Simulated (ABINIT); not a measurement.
# GaP (P6_3mc): Bethe-Salpeter spectra with ABINIT

Aim: the absorption spectrum of GaP (P6_3mc) with electron-hole interaction, and what each part of the kernel does.

Program: ABINIT 10.8.3. Level of theory: LDA and many-body steps on it, plane waves. Results are calculated unless marked as measured.

Most raw output is cut from this account.

### 1. Starting point

It takes space group P6_3mc (No. 186, hexagonal). Conventional cell: a = 3.842 Å, b = 3.842 Å, c = 6.333 Å, α = 90.00°, β = 90.00°, γ = 120.00°. Nearest to Ga lie 4 P at 2.36 to 2.37 Å. Nearest to P lie 4 Ga at 2.36 to 2.37 Å. Farther neighbours are not listed.

The cell and positions are those that the Materials Project relaxed with its own functionals (PBE, PBE+U or r2SCAN), kept fixed. This is not the form that GaP usually takes at ambient conditions.

### 2. Empty states on the mesh, 3×3×2 mesh, 106 bands

This step: ABINIT 10.8.3; DFT, LDA, plane waves, norm-conserving pseudopotentials.

The sums over transitions need many empty states on a uniform mesh; this step solves for them.

run.abi

```
acell 3*1.0 Angstrom
rprim 
  3.841718884622 -0.000000000005 0.000000000000
  -1.920859442307 3.327026148284 0.000000000000
  0.000000000000 0.000000000000 6.332932730000
ntypat 2
znucl 31 15
natom 4
typat 1 1 2 2
xred 
  0.666666666667 0.333333333333 0.500054490000
  0.333333333333 0.666666666667 0.000054490000
  0.666666666667 0.333333333333 0.873945510000
  0.333333333333 0.666666666667 0.373945510000
pp_dirpath "pseudos"
pseudos "Ga.upf, P.upf"
ecut 45
ngkpt 3 3 2
nshiftk 1
shiftk 0 0 0
kptopt 1
chksymbreak 0
iscf -2
irdden 1
istwfk *1
nband 106
nbdbuf 8
tolwfr 1e-09
nstep 60
prtvol 0
indata_prefix "in"
outdata_prefix "out"
tmpdata_prefix "tmp"
```

Launch:

```
$ OMP_NUM_THREADS=1 mpirun -n 4 abinit run.abi > log
```

Elapsed: 68 s, on 4 MPI ranks of Intel Xeon Platinum 8488C (Sapphire Rapids), shared host; peak memory 0.42 GiB; 4.5 min of CPU time.

Numbers from this step:

| Item | Value |
| --- | --- |
| gap | 1.189 eV |
| k of the valence top | 0, 0, 0 |
| k of the conduction bottom | 0, 0, 0 |
| least direct gap | 1.189 eV |
| k points computed | 6 |
| lowest point of the top converged band, above the valence top | 44.49 eV |

On this mesh the gap is 1.189 eV.

The density comes from a self-consistent run that is not shown.

### 3. Screening, 3×3×2 mesh, 98 bands, screening to 119.7 eV

The RPA dielectric matrix is built and inverted for each q.

This step: RPA screening on LDA, plane waves, norm-conserving pseudopotentials.

run.abi, as its differences from that of step 2:

```diff
@@ -22,10 +22,11 @@
 chksymbreak 0
-iscf -2
-irdden 1
 istwfk *1
-nband 106
-nbdbuf 8
-tolwfr 1e-09
-nstep 60
-prtvol 0
+occopt 1
+irdwfk 1
+optdriver 3
+nband 98
+ecuteps 4.4
+inclvkb 2
+awtr 1
+symchi 1
 indata_prefix "in"
```

Wall time 35 s (4 MPI ranks); peak memory 1 GiB; 2.3 min of CPU time.

Numbers from this step:

| Item | Value |
| --- | --- |
| ε∞ with local fields, on this mesh, along the program's q direction | 21.59 |
| the same without local fields | 23.61 |
| plasma frequency | 29.76 eV |
| plane waves in the screening matrix | 245 |

Local fields lower ε∞ by 9 %. On a Γ-centred mesh this coarse the value itself is usually too large, while a short band sum pulls it down.

### 4. Self-energy, 3×3×2 mesh, 98 bands, screening to 119.7 eV

The self-energy is evaluated for the states that the input lists, and the levels follow from it, in one-shot runs by the linearised quasiparticle equation.

This step: G0W0 on LDA, plane waves, norm-conserving pseudopotentials.

run.abi, as its differences from that of step 3:

```diff
@@ -25,8 +25,15 @@
 irdwfk 1
-optdriver 3
+optdriver 4
 nband 98
+gwcalctyp 0
+ecutsigx 45
+symsigma 1
+nkptgw 1
+kptgw 
+  0.0000000000 0.0000000000 0.0000000000
+bdgw 
+  25 28
 ecuteps 4.4
-inclvkb 2
-awtr 1
-symchi 1
+irdscr 1
+ppmodel 1
 indata_prefix "in"
```

The job ended after 6.6 s (4 MPI ranks; peak memory 0.88 GiB; 25 s of CPU time).

This step gave:

```yaml
g0w0_gap_on_the_points_computed: 2.203 eV
starting_gap_on_the_mesh: 1.189 eV
k_of_the_valence_top: 0, 0, 0
k_of_the_conduction_bottom: 0, 0, 0
least_direct_g0w0_gap_on_the_computed_points: 2.203 eV
```

The gap on the mesh goes from 1.19 eV to 2.20 eV, a correction of +1.01 eV.

The gap opens by 1.014 eV; the next steps shift the empty bands rigidly by 1.014 eV.

### 5. Excitons

Optical absorption needs the electron-hole interaction, solved here in a basis of vertical transitions on the mesh.

This step: Bethe-Salpeter equation on LDA with a scissors shift, plane waves, norm-conserving pseudopotentials.

run.abi, as its differences from that of step 4:

```diff
@@ -25,15 +25,17 @@
 irdwfk 1
-optdriver 4
-nband 98
-gwcalctyp 0
-ecutsigx 45
-symsigma 1
-nkptgw 1
-kptgw 
-  0.0000000000 0.0000000000 0.0000000000
-bdgw 
-  25 28
-ecuteps 4.4
+optdriver 99
+bs_calctype 1
+mbpt_sciss 1.014 eV
+bs_loband 21
+nband 34
+bs_exchange_term 1
+bs_coulomb_term 11
+bs_coupling 0
+bs_algorithm 1
+bs_freq_mesh 0 8 0.05 eV
+zcut 0.15 eV
+ecuteps 4
+ecutwfn 22.5
+inclvkb 2
 irdscr 1
-ppmodel 1
 indata_prefix "in"
```

Wall time 31 s (4 MPI ranks); peak memory 0.45 GiB.

This step gave:

```yaml
direct_gap_of_the_transition_levels: 2.203 eV
transitions_in_the_window: 864
first_strong_exciton_over_a_fiftieth_of_the_strongest_listed: 2.494 eV
lowest_state: 2.052 eV
binding_of_the_lowest_state_below_the_direct_gap: 0.1509 eV
coulomb_term_of_one_mesh_cell: 0.1671 eV
```

The binding is 0.90 times the screened Coulomb term of one mesh cell (0.17 eV), so it is not shown settled.

The lowest state lies at 2.052 eV, 0.151 eV under the direct gap.

Lines within 3 meV are set at the lowest of them, and the highest group, which the list may cut short, is left out. Exciton lines, with heights relative to the strongest:

```csv
position (eV),lines merged,"oscillator strength, relative"
2.052,2,0.0
2.302,1,0.0
2.494,2,93
2.677,1,45
3.271,2,100
3.359,2,0.0
3.382,1,0.0
3.500,2,0.1
3.505,1,0.0
```

The ε₂ has structure finer than the step of the table below, so its rows give means over 0.2 eV, whole bins alone (the curve runs from 0 to 7.95 eV). Peaks (eV: height): BSE 2.50: 41.1, 3.25: 39.8, 4.45: 66.8; no electron-hole interaction 2.65: 28.9, 3.65: 27.1, 4.80: 61.1; Kohn-Sham, no shift 1.65: 28.6, 2.65: 27.4, 3.80: 60.5.

Mean over the three Cartesian directions of q; broadening 0.15 eV; transition window only. Limits: finite bands, cutoff and mesh; no spin-orbit coupling; coarse k mesh; exciton not shown settled in the k mesh. The ε₂ by photon energy; means over each step:

```csv
photon energy (eV),BSE,no electron-hole interaction,"Kohn-Sham, no shift"
0.2,0.0959,0.0665,0.216
0.4,0.197,0.136,0.462
0.6,0.311,0.213,0.783
0.8,0.445,0.301,1.27
1.0,0.613,0.407,2.14
1.2,0.836,0.543,4.16
1.4,1.16,0.727,11.0
1.6,1.65,0.996,25.9
1.8,2.54,1.43,22.6
2.0,4.41,2.23,11.1
2.2,9.84,4.10,9.81
2.4,28.7,10.3,19.0
2.6,36.5,25.4,25.3
2.8,21.0,23.4,17.8
3.0,16.2,11.7,8.57
3.2,32.6,9.63,8.17
3.4,29.4,18.3,13.1
3.6,18.3,25.1,33.5
3.8,10.3,18.9,57.3
4.0,10.5,8.89,49.9
4.2,20.8,8.09,39.5
4.4,54.5,12.6,20.5
4.6,43.2,31.2,13.0
4.8,29.9,57.3,13.6
5.0,28.8,49.9,17.0
5.2,14.2,41.2,13.4
5.4,8.47,21.4,15.3
5.6,8.05,13.2,16.1
5.8,9.62,13.4,9.67
6.0,8.94,17.0,10.1
6.2,8.31,13.7,10.9
6.4,10.6,14.9,7.36
6.6,9.79,16.6,4.46
6.8,7.81,9.95,2.20
7.0,10.1,9.84,1.49
7.2,8.20,11.2,1.27
7.4,5.26,7.57,1.33
7.6,2.54,4.71,1.63
7.8,1.52,2.30,1.83
```

### 6. Triplet (no exchange term)

run.abi, as its differences from that of step 5:

```diff
@@ -28,5 +28,5 @@
 mbpt_sciss 1.014 eV
-bs_loband 21
-nband 34
-bs_exchange_term 1
+bs_loband 22
+nband 31
+bs_exchange_term 0
 bs_coulomb_term 11
@@ -34,3 +34,3 @@
 bs_algorithm 1
-bs_freq_mesh 0 8 0.05 eV
+bs_freq_mesh 0 6 0.05 eV
 zcut 0.15 eV
```

Run time: 13 s. Hardware: 4 MPI ranks; peak memory 0.45 GiB; 50 s of CPU time.

The lowest triplet lies at 2.022 eV; without spin-orbit coupling triplets are dark, so no spectrum is read.

### 7. Beyond Tamm-Dancoff

run.abi, as its differences from that of step 6:

```diff
@@ -30,5 +30,5 @@
 nband 31
-bs_exchange_term 0
+bs_exchange_term 1
 bs_coulomb_term 11
-bs_coupling 0
+bs_coupling 1
 bs_algorithm 1
```

Wall time 20 s (4 MPI ranks); peak memory 0.46 GiB.

This step gave:

| Item | Value |
| --- | --- |
| direct gap of the transition levels | 2.203 eV |
| transitions in the window | 450 |
| lowest state | 2.05 eV |
| binding of the lowest state below the direct gap | 0.1530 eV |
| Coulomb term of one mesh cell | 0.1671 eV |

The binding is 0.92 times the screened Coulomb term of one mesh cell (0.17 eV), so it is not shown settled.

The lowest state lies at 2.050 eV, 0.153 eV under the direct gap.

### 8. Model screening

run.abi, as its differences from that of step 7:

```diff
@@ -28,9 +28,9 @@
 mbpt_sciss 1.014 eV
-bs_loband 22
-nband 31
+bs_loband 21
+nband 34
 bs_exchange_term 1
-bs_coulomb_term 11
-bs_coupling 1
-bs_algorithm 1
-bs_freq_mesh 0 6 0.05 eV
+bs_coulomb_term 21
+bs_coupling 0
+bs_algorithm 2
+bs_freq_mesh 0 8 0.05 eV
 zcut 0.15 eV
@@ -39,3 +39,6 @@
 inclvkb 2
-irdscr 1
+mdf_epsinf 21.59
+irdden 1
+bs_haydock_niter 300
+bs_haydock_tol -0.02 0
 indata_prefix "in"
```

It took 31 s on 4 MPI ranks; peak memory 0.45 GiB; 2.1 min of CPU time.

Numbers from this step:

```yaml
direct_gap_of_the_transition_levels: 2.203 eV
transitions_in_the_window: 864
coulomb_term_of_one_mesh_cell: 0.1671 eV
```

Mean over the three Cartesian directions of q; broadening 0.15 eV; transition window only. Limits: finite bands, cutoff and mesh; no spin-orbit coupling; coarse k mesh; exciton not shown settled in the k mesh. The ε₂ by photon energy; read off at these points:

```csv
photon energy (eV),BSE,no electron-hole interaction,"Kohn-Sham, no shift"
0.00,0,0,0
0.20,0.0852,0.0663,0.215
0.40,0.175,0.136,0.459
0.60,0.275,0.212,0.776
0.80,0.393,0.300,1.25
1.00,0.539,0.406,2.10
1.20,0.732,0.541,4.00
1.40,1.01,0.723,10.2
1.60,1.43,0.989,28.2
1.65,1.57,1.08,28.6
1.80,2.16,1.41,23.5
2.00,3.67,2.19,10.4
2.20,7.79,3.95,9.28
2.40,23.8,9.52,19.7
2.50,35.2,17.1,23.0
2.60,32.6,27.5,25.5
2.65,30.3,28.9,27.4
2.80,17.7,24.4,17.2
3.00,11.3,11.0,8.22
3.20,21,9.12,7.96
3.35,32.1,15.1,10.8
3.40,30.2,18.8,12.5
3.60,24.7,24.9,31.7
3.80,10.5,18.5,60.5
4.00,8.43,8.51,48.3
4.20,12.4,7.88,38.8
4.40,30.6,12.0,20.1
4.55,63.4,22.5,13.7
4.60,63.1,29.4,12.7
4.80,35.5,61.1,13.6
5.00,37.7,47.8,17.9
5.20,18.8,41.2,13.0
5.40,10.6,21.1,15.0
5.60,8.24,13.0,16.7
5.80,10.3,13.3,9.32
6.00,10.4,17.8,9.77
6.20,8.99,13.2,11.1
6.40,12.5,14.5,7.26
6.50,13.4,18.2,6.19
6.60,11.4,17.3,4.39
6.80,8.22,9.58,2.13
7.00,10.7,9.47,1.47
7.20,10.2,11.5,1.25
7.40,7.31,7.42,1.33
7.60,3.28,4.67,1.68
7.80,1.80,2.23,1.79
```

### 9. Empty states on the mesh, 6×6×4 mesh, 42 bands

This step: DFT, LDA, plane waves, norm-conserving pseudopotentials.

run.abi

```
acell 3*1.0 Angstrom
rprim 
  3.841718884622 -0.000000000005 0.000000000000
  -1.920859442307 3.327026148284 0.000000000000
  0.000000000000 0.000000000000 6.332932730000
ntypat 2
znucl 31 15
natom 4
typat 1 1 2 2
xred 
  0.666666666667 0.333333333333 0.500054490000
  0.333333333333 0.666666666667 0.000054490000
  0.666666666667 0.333333333333 0.873945510000
  0.333333333333 0.666666666667 0.373945510000
pp_dirpath "pseudos"
pseudos "Ga.upf, P.upf"
ecut 45
ngkpt 6 6 4
nshiftk 1
shiftk 0.11 0.21 0.31
kptopt 3
chksymbreak 0
iscf -2
irdden 1
istwfk *1
nband 42
nbdbuf 4
tolwfr 1e-09
nstep 60
prtvol 0
indata_prefix "in"
outdata_prefix "out"
tmpdata_prefix "tmp"
```

Run time: 4.7 min. Hardware: 4 MPI ranks; peak memory 1.1 GiB; 19 min of CPU time.

Numbers from this step:

* gap: 1.423 eV
* k of the valence top: 0.0183, 0.035, 0.0775
* k of the conduction bottom: 0.0183, -0.465, 0.3275
* least direct gap: 1.487 eV
* k points computed: 144
* lowest point of the top converged band, above the valence top: 9.630 eV

On this mesh the gap is 1.423 eV.

### 10. Denser, shifted k mesh (6×6×4)

This step: Bethe-Salpeter equation on LDA with a scissors shift, plane waves, norm-conserving pseudopotentials.

run.abi, as its differences from that of step 9:

```diff
@@ -22,10 +22,23 @@
 chksymbreak 0
-iscf -2
+istwfk *1
+occopt 1
+irdwfk 1
+optdriver 99
+bs_calctype 1
+mbpt_sciss 1.014 eV
+bs_loband 21
+nband 34
+bs_exchange_term 1
+bs_coulomb_term 21
+bs_coupling 0
+bs_algorithm 2
+bs_freq_mesh 0 9 0.05 eV
+zcut 0.15 eV
+ecuteps 3
+ecutwfn 22.5
+inclvkb 2
+mdf_epsinf 21.59
 irdden 1
-istwfk *1
-nband 42
-nbdbuf 4
-tolwfr 1e-09
-nstep 60
-prtvol 0
+bs_haydock_niter 300
+bs_haydock_tol -0.02 0
 indata_prefix "in"
```

It took 16 min on 4 MPI ranks; peak memory 4.2 GiB.

This step gave:

| Quantity | Value |
| --- | --- |
| direct gap of the transition levels | 2.502 eV |
| transitions in the window | 6912 |
| Coulomb term of one mesh cell | 0.08356 eV |

Mean over the three Cartesian directions of q; broadening 0.15 eV; transition window only. Limits: finite bands, cutoff and mesh; no spin-orbit coupling; exciton not shown settled in the k mesh. The ε₂ by photon energy; read off at these points:

```csv
photon energy (eV),BSE,no electron-hole interaction,"Kohn-Sham, no shift"
0.000,0,0,0
0.250,0.0282,0.0242,0.0509
0.500,0.0575,0.0492,0.105
0.750,0.0892,0.0760,0.167
1.000,0.125,0.106,0.244
1.250,0.167,0.140,0.348
1.500,0.217,0.181,0.512
1.750,0.283,0.232,0.814
2.000,0.372,0.298,1.78
2.250,0.505,0.393,2.33
2.500,0.734,0.546,3.77
2.750,1.23,0.830,8.13
3.000,2.79,1.73,11.1
3.250,3.20,2.37,11.9
3.500,6.85,3.62,16.8
3.750,12.4,7.91,26.0
3.950,14.6,10.7,27.4
4.000,14.6,11.1,27.2
4.250,17.0,11.8,19.8
4.500,25.2,16.4,14.9
4.650,28.6,22.4,14.8
4.750,28.1,25.7,15.6
4.950,24.5,27.5,16.8
5.000,22.7,27.3,16.9
5.250,14.2,20.3,14.6
5.500,11.7,15.0,13.0
5.750,12.4,15.5,11.0
6.000,12.8,16.9,9.23
6.250,11.1,14.8,7.16
6.500,9.87,13.1,6.26
6.750,8.71,11.1,5.45
7.000,7.19,9.38,5.11
7.250,5.79,7.27,4.46
7.500,5.15,6.31,3.72
7.750,4.69,5.48,3.41
8.000,4.42,5.18,3.06
8.250,4.04,4.49,2.59
8.500,3.52,3.76,2.23
8.750,3.42,3.41,1.77
9.000,3.14,3.10,1.58
```

### 11. Empty states on the mesh, 6×6×4 mesh, 42 bands

This step: DFT, LDA, plane waves, norm-conserving pseudopotentials.

run.abi, as its differences from that of step 10:

```diff
@@ -22,23 +22,10 @@
 chksymbreak 0
+iscf -2
+irdden 1
 istwfk *1
-occopt 1
-irdwfk 1
-optdriver 99
-bs_calctype 1
-mbpt_sciss 1.014 eV
-bs_loband 21
-nband 34
-bs_exchange_term 1
-bs_coulomb_term 21
-bs_coupling 0
-bs_algorithm 2
-bs_freq_mesh 0 9 0.05 eV
-zcut 0.15 eV
-ecuteps 3
-ecutwfn 22.5
-inclvkb 2
-mdf_epsinf 21.59
-irdden 1
-bs_haydock_niter 300
-bs_haydock_tol -0.02 0
+nband 42
+nbdbuf 4
+tolwfr 1e-09
+nstep 60
+prtvol 0
 indata_prefix "in"
```

The job ended after 3.9 min (4 MPI ranks; peak memory 1.1 GiB; 16 min of CPU time).

This step gave:

```yaml
gap: 1.423 eV
k_of_the_valence_top: 0.0183, 0.035, 0.0775
k_of_the_conduction_bottom: 0.0183, -0.465, 0.3275
least_direct_gap: 1.487 eV
k_points_computed: 144
lowest_point_of_the_top_converged_band_above_the_valence_top: 9.630 eV
```

On this mesh the gap is 1.423 eV.

### 12. Denser, shifted k mesh (6×6×4)

This step: Bethe-Salpeter equation on LDA with a scissors shift, plane waves, norm-conserving pseudopotentials.

run.abi, as its differences from that of step 11:

```diff
@@ -22,10 +22,23 @@
 chksymbreak 0
-iscf -2
+istwfk *1
+occopt 1
+irdwfk 1
+optdriver 99
+bs_calctype 1
+mbpt_sciss 1.014 eV
+bs_loband 21
+nband 34
+bs_exchange_term 1
+bs_coulomb_term 21
+bs_coupling 0
+bs_algorithm 2
+bs_freq_mesh 0 9 0.05 eV
+zcut 0.15 eV
+ecuteps 3
+ecutwfn 22.5
+inclvkb 2
+mdf_epsinf 21.59
 irdden 1
-istwfk *1
-nband 42
-nbdbuf 4
-tolwfr 1e-09
-nstep 60
-prtvol 0
+bs_haydock_niter 300
+bs_haydock_tol -0.02 0
 indata_prefix "in"
```

Wall time 15 min (4 MPI ranks); peak memory 4.2 GiB; 58 min of CPU time.

Numbers from this step:

```
direct gap of the transition levels : 2.502 eV
transitions in the window           : 6912
Coulomb term of one mesh cell       : 0.08356 eV
```

Mean over the three Cartesian directions of q; broadening 0.15 eV; transition window only. Limits: finite bands, cutoff and mesh; no spin-orbit coupling; exciton not shown settled in the k mesh. Table of ε₂ by photon energy; read off at these points:

```csv
photon energy (eV),BSE,no electron-hole interaction,"Kohn-Sham, no shift"
0.00,0,0,0
0.50,0.0575,0.0492,0.105
1.00,0.125,0.106,0.244
1.50,0.217,0.181,0.512
2.00,0.372,0.298,1.78
2.50,0.734,0.546,3.77
3.00,2.79,1.73,11.1
3.50,6.85,3.62,16.8
4.00,14.6,11.1,27.2
4.50,25.2,16.4,14.9
4.65,28.6,22.4,14.8
5.00,22.7,27.3,16.9
5.50,11.7,15.0,13.0
6.00,12.8,16.9,9.23
6.50,9.87,13.1,6.26
7.00,7.19,9.38,5.11
7.50,5.15,6.31,3.72
8.00,4.42,5.18,3.06
8.50,3.52,3.76,2.23
9.00,3.14,3.10,1.58
```

### 13. Two recursion steps

run.abi, as its differences from that of step 12:

```diff
@@ -17,6 +17,6 @@
 ecut 45
-ngkpt 6 6 4
+ngkpt 3 3 2
 nshiftk 1
-shiftk 0.11 0.21 0.31
-kptopt 3
+shiftk 0 0 0
+kptopt 1
 chksymbreak 0
@@ -28,17 +28,15 @@
 mbpt_sciss 1.014 eV
-bs_loband 21
-nband 34
+bs_loband 22
+nband 28
 bs_exchange_term 1
-bs_coulomb_term 21
+bs_coulomb_term 11
 bs_coupling 0
 bs_algorithm 2
-bs_freq_mesh 0 9 0.05 eV
+bs_freq_mesh 0 5 0.05 eV
 zcut 0.15 eV
-ecuteps 3
+ecuteps 4
 ecutwfn 22.5
 inclvkb 2
-mdf_epsinf 21.59
-irdden 1
-bs_haydock_niter 300
-bs_haydock_tol -0.02 0
+irdscr 1
+bs_haydock_niter 2
 indata_prefix "in"
```

It took 5.2 s on 4 MPI ranks; peak memory 0.44 GiB.

The run ended normally, though the input holds a fault or crude settings.

The fault put into this input: two recursion steps.

### 14. The runs together

Times are wall times on 4 MPI ranks of Intel Xeon Platinum 8488C (Sapphire Rapids), shared host, good to a factor of about two.

```csv
run,mesh,transitions,broadening (eV),direct gap (eV),lowest state (eV),binding (eV),mesh cell's term (eV),tallest peak (eV),height,time
excitons,3×3×2,864,0.15,2.203,2.052,0.151,0.167,4.45,66.8,31 s
triplet (no exchange term),3×3×2,450,0.15,2.203,2.022,0.181,0.167,-,-,13 s
beyond Tamm-Dancoff,3×3×2,450,0.15,2.203,2.050,0.153,0.167,4.45,63.7,20 s
model screening,3×3×2,864,0.15,2.203,-,-,0.167,4.55,63.4,31 s
"denser, shifted k mesh (6×6×4)",6×6×4,6912,0.15,2.502,-,-,0.084,4.65,28.6,16 min
"denser, shifted k mesh (6×6×4)",6×6×4,6912,0.15,2.502,-,-,0.084,4.65,28.6,15 min
```

### 15. Outcome

```
excitons                       : lowest state 2.052 eV (not settled in the k mesh)
triplet (no exchange term)     : lowest state 2.022 eV (not settled in the k mesh)
beyond Tamm-Dancoff            : lowest state 2.050 eV (not settled in the k mesh)
model screening                : tallest peak 4.5 eV
denser, shifted k mesh (6×6×4) : tallest peak 4.7 eV
denser, shifted k mesh (6×6×4) : tallest peak 4.7 eV
```

**Reading.** On the 3×3×2 mesh the lowest exciton lies at 2.052 eV, 0.151 eV below the direct gap; one cell of the mesh carries a screened Coulomb term of 0.17 eV by a cubic estimate, rough for this lattice, so this binding is not shown settled. That state is dark or weak; the first strong one lies at 2.494 eV. Bindings below are those of the lowest state. Triplet (no exchange term), against «excitons (3×3×2)»: the lowest state moves by −0.030 eV (keys changed: bs_loband, nband, bs_exchange_term and bs_freq_mesh). Triplets are dark. Beyond Tamm-Dancoff, against «excitons (3×3×2)»: the lowest state stays within 0.01 eV (keys changed: bs_loband, nband, bs_coupling and bs_freq_mesh). Model screening, against «excitons (3×3×2)»: the tallest peak goes from 4.45 eV to 4.55 eV (keys changed: bs_coulomb_term, bs_algorithm, irdscr, mdf_epsinf, irdden, bs_haydock_niter and bs_haydock_tol). Denser, shifted k mesh (6×6×4), against «model screening (3×3×2)»: the tallest peak goes from 4.55 eV to 4.65 eV (keys changed: ngkpt, shiftk, kptopt, bs_freq_mesh and ecuteps). Denser, shifted k mesh (6×6×4), against «denser, shifted k mesh (6×6×4)»: the tallest peak stays. For «beyond Tamm-Dancoff» the program prints the energy to 0.01 eV alone, so further digits and smaller shifts mean nothing. A rigid shift treats all transitions alike. In the G0W0 table the openings from the upper filled bands to the empty bands at the same k run from +1.01 to +1.11 eV (median +1.06), where the shift is +1.01 eV, so peaks stand off by such differences. Lines within a few meV of each other can be one level split by numerical noise, or distinct levels. Screening is static and electronic alone, and only transitions inside the band window count. The 3×3×2 mesh is coarse for this cell, which bears on the long-range parts of exchange and screening. The many-body steps are scalar-relativistic: spin-orbit coupling is not in them.

[Paths, hosts, dates, memory and timing lines, banners, echoed tables and standing remarks are left out of the program output.]

[Logs are printed without paths, hosts, clocks, repeated set-up lines and the standing remarks that a program may print on its own settings, such as how far it seeks lower states.]

[Runs of the session that timed out or met a known fault of the program may be left out.]

[Hosts, paths, dates, database ids (printed as entryN), source tags and the programs' standing remarks are cut or masked in the printed files.]

[G0W0 gaps are taken among the corrected bands and points alone; a level outside them can change the order at an edge.]

[Where the unnamed code stands beside ABINIT at settings called matched, ABINIT's density can come from a denser mesh and the files from another edition; pairs whose starting gaps differed by over 0.03 eV were left out, so agreement reads better than it is.]
